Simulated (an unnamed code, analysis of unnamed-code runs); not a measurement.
# FeSO4 (Pnma): a line between two Fe sites for an added hole

Question: does an added hole stay on the Fe atom where it is started in FeSO4 (Pnma), and if so, how high is the barrier for a hop to another Fe site nearby? Model: a cell of 48 host atoms.

Program: the unnamed code. Level of theory: plane-wave PAW DFT, PBEsol+U; relaxation of all atoms of a supercell at fixed charge in a uniform background; PAW set soft_1. Results are calculated unless marked as measured.

Report form: the programs' logs are mostly left out.

**1. The structure**

The cell holds 48 atoms: 8 Fe, 8 S and 32 O. Cell: a = 8.316 Å, b = 9.992 Å, c = 11.064 Å, α = 46.2°, β = 60.1°, γ = 73.7°. It derives from FeSO4 (space group Pnma). Nearest the centre at fractional (0.250, 0.500, 0.750): O33 at 1.26 Å, O21 at 2.04 Å, S15 at 2.12 Å, O31 at 2.18 Å, S13 at 2.24 Å, O35 at 2.31 Å, O29 at 2.34 Å, Fe5 at 2.50 Å.

Hubbard terms: Fe d 4.0 eV. They were chosen, not fitted, to curb self-interaction in the shells named, the trial site's among them. The two sites are Fe8 and Fe5. The cell's shortest repeat is 8.3 Å. The host's moments were started antiferromagnetic in the unit cell, high spin; both sites carry the same spin direction.

**2. The cell without the carrier**

The neutral cell is relaxed first, from small random displacements, so that bond lengths and moments with the carrier can be set beside those of a relaxed cell without it.

neutral.relax/input.yaml

```yaml
crystal:
  lattice:
    - [2.6e-07, 6.77286251, 4.82609094]
    - [8.74934011, 3.3e-07, 4.82609094]
    - [8.74934037, 6.77286284, 0.0]
  atoms:
    - { symbol: Fe, position: [0.25, 0.25, 0.25], spin: 4.0 }
    - { symbol: Fe, position: [0.75, 0.75, 0.75], spin: 4.0 }
    - { symbol: Fe, position: [0.25, 0.75, 0.25], spin: 4.0 }
    - { symbol: Fe, position: [0.75, 0.25, 0.75], spin: 4.0 }
    - { symbol: Fe, position: [0.0, 0.5, 0.0], spin: -4.0 }
    - { symbol: Fe, position: [0.5, 0.0, 0.5], spin: -4.0 }
    - { symbol: Fe, position: [0.0, 0.0, 0.0], spin: -4.0 }
    - { symbol: Fe, position: [0.5, 0.5, 0.5], spin: -4.0 }
    - { symbol: S, position: [0.225006, 0.297902, 0.524994] }
    - { symbol: S, position: [0.725006, 0.797902, 0.024994] }
    - { symbol: S, position: [0.297902, 0.725006, 0.952098] }
    - { symbol: S, position: [0.797902, 0.225006, 0.452098] }
    - { symbol: S, position: [0.274994, 0.202098, 0.975006] }
    - { symbol: S, position: [0.774994, 0.702098, 0.475006] }
    - { symbol: S, position: [0.202098, 0.774994, 0.547902] }
    - { symbol: S, position: [0.702098, 0.274994, 0.047902] }
    - { symbol: O, position: [0.05077, 0.179684, 0.69923] }
    - { symbol: O, position: [0.55077, 0.679684, 0.19923] }
    - { symbol: O, position: [0.179684, 0.55077, 0.070316] }
    - { symbol: O, position: [0.679684, 0.05077, 0.570316] }
    - { symbol: O, position: [0.44923, 0.320316, 0.80077] }
    - { symbol: O, position: [0.94923, 0.820316, 0.30077] }
    - { symbol: O, position: [0.320316, 0.94923, 0.429684] }
    - { symbol: O, position: [0.820316, 0.44923, 0.929684] }
    - { symbol: O, position: [0.315699, 0.21619, 0.434301] }
    - { symbol: O, position: [0.815699, 0.71619, 0.934301] }
    - { symbol: O, position: [0.21619, 0.815699, 0.03381] }
    - { symbol: O, position: [0.71619, 0.315699, 0.53381] }
    - { symbol: O, position: [0.184301, 0.28381, 0.065699] }
    - { symbol: O, position: [0.684301, 0.78381, 0.565699] }
    - { symbol: O, position: [0.28381, 0.684301, 0.46619] }
    - { symbol: O, position: [0.78381, 0.184301, 0.96619] }
    - { symbol: O, position: [0.197852, 0.640766, 0.734198] }
    - { symbol: O, position: [0.697852, 0.140766, 0.234198] }
    - { symbol: O, position: [0.140766, 0.197852, 0.927184] }
    - { symbol: O, position: [0.640766, 0.697852, 0.427184] }
    - { symbol: O, position: [0.484198, 0.677184, 0.947852] }
    - { symbol: O, position: [0.984198, 0.177184, 0.447852] }
    - { symbol: O, position: [0.177184, 0.484198, 0.390766] }
    - { symbol: O, position: [0.677184, 0.984198, 0.890766] }
    - { symbol: O, position: [0.302148, 0.859234, 0.765802] }
    - { symbol: O, position: [0.802148, 0.359234, 0.265802] }
    - { symbol: O, position: [0.359234, 0.302148, 0.572816] }
    - { symbol: O, position: [0.859234, 0.802148, 0.072816] }
    - { symbol: O, position: [0.015802, 0.822816, 0.552148] }
    - { symbol: O, position: [0.515802, 0.322816, 0.052148] }
    - { symbol: O, position: [0.322816, 0.015802, 0.109234] }
    - { symbol: O, position: [0.822816, 0.515802, 0.609234] }
basis:
  ecutwfc: 420
  xc_grid: 2
hamiltonian:
  xc: pbesol
  hubbard:
    sites: [{ species: Fe, l: d, u_eff: 4.0 }]
    projectors: ortho-atomic
  pseudopotentials: { kind: paw, paw: { folder: soft_1 }, xc_functional: pbe }
kpoints:
  mp_grid: { grid: [1, 1, 1] }
magnetization:
  spin_polarized: true
  initial_magnetization: 0
  spin_locking: { lock_magnetization: hard }
scf:
  occupations: { method: fermi_dirac, width: 0.01 }
  max_iter: 120
  lower_state_search: "off"
output:
  forces: true
relax:
  f_tol: 0.02
  max_steps: 70
  random_displacement: { amplitude: 0.04, seed: 1766 }
checkpoint:
  write: "../neutral.relax.run"
  compress: false
  write_wavefunctions: true
  write_every: 100000
```

Launch:

```bash
dft run input.yaml --threads 8 --pin off --max-ram 18841MiB --backend cpu --events-out ev --progress --plain --runs-dir out
```

The job ended after 27 s (8 threads of Arm Neoverse V2, shared host; peak memory 1.2 GiB).

The largest displacement from an ideal site is 0.012 Å.

**3. The hole on the first site**

The nearest neighbour or neighbours of the site start displaced and the site's starting moment is changed by the carrier's spin, since a carrier doesn't trap itself in the undistorted lattice.

A.relax/input.yaml

```yaml
crystal:
  lattice:
    - [2.6e-07, 6.77286251, 4.82609094]
    - [8.74934011, 3.3e-07, 4.82609094]
    - [8.74934037, 6.77286284, 0.0]
  atoms:
    - { symbol: Fe, position: [0.250365, 0.2497, 0.250277], spin: 4.0 }
    - { symbol: Fe, position: [0.750222, 0.749708, 0.750518], spin: 4.0 }
    - { symbol: Fe, position: [0.25009, 0.749736, 0.250475], spin: 4.0 }
    - { symbol: Fe, position: [0.750265, 0.249833, 0.750235], spin: 4.0 }
    - { symbol: Fe, position: [0.00035, 0.499673, 0.000394], spin: -4.0 }
    - { symbol: Fe, position: [0.500331, -0.000273, 0.500356], spin: -4.0 }
    - { symbol: Fe, position: [0.000365, -0.000111, 0.000168], spin: -4.0 }
    - { symbol: Fe, position: [0.500408, 0.499887, 0.500131], spin: -5.0 }
    - { symbol: S, position: [0.225488, 0.298182, 0.525122] }
    - { symbol: S, position: [0.72547, 0.798151, 0.025299] }
    - { symbol: S, position: [0.298665, 0.724806, 0.952] }
    - { symbol: S, position: [0.798699, 0.224824, 0.45188] }
    - { symbol: S, position: [0.275292, 0.20138, 0.975272] }
    - { symbol: S, position: [0.77521, 0.701388, 0.475466] }
    - { symbol: S, position: [0.201885, 0.77454, 0.548903] }
    - { symbol: S, position: [0.70189, 0.274666, 0.04868] }
    - { symbol: O, position: [0.051466, 0.179605, 0.699121] }
    - { symbol: O, position: [0.549188, 0.671709, 0.212481] }
    - { symbol: O, position: [0.180098, 0.550777, 0.070568] }
    - { symbol: O, position: [0.679972, 0.050822, 0.570658] }
    - { symbol: O, position: [0.451532, 0.327931, 0.788097] }
    - { symbol: O, position: [0.949214, 0.820016, 0.301446] }
    - { symbol: O, position: [0.320503, 0.948552, 0.43026] }
    - { symbol: O, position: [0.820426, 0.44865, 0.930247] }
    - { symbol: O, position: [0.31649, 0.217152, 0.434107] }
    - { symbol: O, position: [0.816453, 0.717062, 0.93435] }
    - { symbol: O, position: [0.217616, 0.815864, 0.032976] }
    - { symbol: O, position: [0.707828, 0.324624, 0.531091] }
    - { symbol: O, position: [0.184258, 0.282253, 0.066434] }
    - { symbol: O, position: [0.684223, 0.78234, 0.566553] }
    - { symbol: O, position: [0.292814, 0.67496, 0.469468] }
    - { symbol: O, position: [0.783025, 0.183793, 0.967505] }
    - { symbol: O, position: [0.197727, 0.640591, 0.735158] }
    - { symbol: O, position: [0.697519, 0.140625, 0.235025] }
    - { symbol: O, position: [0.141388, 0.197181, 0.927109] }
    - { symbol: O, position: [0.634421, 0.687372, 0.430838] }
    - { symbol: O, position: [0.484945, 0.676659, 0.947795] }
    - { symbol: O, position: [0.985026, 0.176655, 0.447512] }
    - { symbol: O, position: [0.177409, 0.4845, 0.391191] }
    - { symbol: O, position: [0.677437, 0.984459, 0.891318] }
    - { symbol: O, position: [0.303017, 0.858678, 0.765668] }
    - { symbol: O, position: [0.802888, 0.358592, 0.265622] }
    - { symbol: O, position: [0.366249, 0.312236, 0.569755] }
    - { symbol: O, position: [0.859357, 0.802435, 0.073437] }
    - { symbol: O, position: [0.015527, 0.822641, 0.553338] }
    - { symbol: O, position: [0.515607, 0.322802, 0.052896] }
    - { symbol: O, position: [0.323445, 0.015044, 0.109072] }
    - { symbol: O, position: [0.823387, 0.515064, 0.609272] }
total_charge: 1
basis:
  ecutwfc: 420
  xc_grid: 2
hamiltonian:
  xc: pbesol
  hubbard:
    sites: [{ species: Fe, l: d, u_eff: 4.0 }]
    projectors: ortho-atomic
  pseudopotentials: { kind: paw, paw: { folder: soft_1 }, xc_functional: pbe }
kpoints:
  mp_grid: { grid: [1, 1, 1] }
magnetization:
  spin_polarized: true
  initial_magnetization: -1
  spin_locking: { lock_magnetization: hard }
scf:
  occupations: { method: fermi_dirac, width: 0.01 }
  max_iter: 120
  lower_state_search: "off"
output:
  forces: true
relax:
  f_tol: 0.015
  max_steps: 70
  escape_saddle: false
checkpoint:
  write: "../A.relax.run"
  compress: false
  write_wavefunctions: true
  write_every: 100000
```

Elapsed: 37 s, on 8 threads; peak memory 1.2 GiB.

Relaxation path:

```csv
step,energy less that of the first step (eV),largest force component (eV/Å)
1,0.0000,1.5740
2,-0.2595,1.0099
3,-0.4192,0.1645
4,-0.4233,0.0556
5,-0.4247,0.0355
6,-0.4254,0.0246
7,-0.4256,0.0096
8,-0.4256,0.0095
```

The atoms that moved most (Å):

```csv
atom,dx,dy,dz,length
O40,0.031,0.046,-0.053,0.077
O47,-0.029,-0.046,0.052,0.075
O38,0.068,-0.009,0.020,0.072
O45,-0.068,0.008,-0.019,0.071
O36,-0.006,0.059,0.015,0.061
O43,0.005,-0.058,-0.016,0.061
S10,0.004,0.056,-0.012,0.057
S13,-0.003,-0.056,0.011,0.057
```

The moves above count from the input, in which the site's nearest neighbours were already displaced; the distances below compare with the cell without the carrier.

Distances from Fe8 without and with the hole:

```csv
atom,without (Å),with (Å)
O36,2.02,1.94
O43,2.02,1.94
O28,2.16,2.09
O31,2.16,2.09
O18,2.29,2.18
O21,2.29,2.18
```

The largest changes of the moments are -0.49 μB on Fe8, -0.06 μB on O36 and -0.06 μB on O43. The largest part sits on the chosen site.

**4. The hole on the second site**

The same start is made on the second site, to get the end of the hop.

B.relax/input.yaml

```yaml
crystal:
  lattice:
    - [2.6e-07, 6.77286251, 4.82609094]
    - [8.74934011, 3.3e-07, 4.82609094]
    - [8.74934037, 6.77286284, 0.0]
  atoms:
    - { symbol: Fe, position: [0.250365, 0.2497, 0.250277], spin: 4.0 }
    - { symbol: Fe, position: [0.750222, 0.749708, 0.750518], spin: 4.0 }
[... 10 atom lines left out ...]
    - { symbol: S, position: [0.275292, 0.20138, 0.975272] }
[... 1 atom line left out ...]
    - { symbol: S, position: [0.201885, 0.77454, 0.548903] }
[... 5 atom lines left out ...]
    - { symbol: O, position: [0.44929, 0.32002, 0.801265] }
[... 7 atom lines left out ...]
    - { symbol: O, position: [0.175665, 0.292296, 0.063362] }
[... 1 atom line left out ...]
    - { symbol: O, position: [0.28277, 0.683553, 0.467847] }
[... 1 atom line left out ...]
    - { symbol: O, position: [0.187994, 0.633747, 0.748288] }
[... 14 atom lines left out ...]
    - { symbol: O, position: [0.823387, 0.515064, 0.609272] }
total_charge: 1
basis:
  ecutwfc: 420
  xc_grid: 2
hamiltonian:
  xc: pbesol
  hubbard:
    sites: [{ species: Fe, l: d, u_eff: 4.0 }]
    projectors: ortho-atomic
  pseudopotentials: { kind: paw, paw: { folder: soft_1 }, xc_functional: pbe }
kpoints:
  mp_grid: { grid: [1, 1, 1] }
magnetization:
  spin_polarized: true
  initial_magnetization: -1
  spin_locking: { lock_magnetization: hard }
scf:
  occupations: { method: fermi_dirac, width: 0.01 }
  max_iter: 120
  lower_state_search: "off"
output:
  forces: true
relax:
  f_tol: 0.015
  max_steps: 70
  escape_saddle: false
checkpoint:
  write: "../B.relax.run"
  compress: false
  write_wavefunctions: true
  write_every: 100000
```

Wall time 37 s (8 threads); peak memory 1.2 GiB; 4.5 min of CPU time.

Distances from Fe5 without and with the hole:

```csv
atom,without (Å),with (Å)
O33,2.01,1.94
O42,2.01,1.94
O26,2.16,2.09
O29,2.16,2.09
O19,2.29,2.18
O24,2.29,2.18
```

The largest changes of the moments are -0.49 μB on Fe5, -0.06 μB on O33 and -0.06 μB on O42. The largest part sits on the chosen site.

(Part 1 of 2 ends here.)

[Logs are printed without paths, hosts, clocks, repeated set-up lines and the standing remarks that a program may print on its own settings, such as how far it seeks lower states.]

[Hosts, paths, dates, database ids (printed as entryN), source tags and the programs' standing remarks are cut or masked in the printed files.]
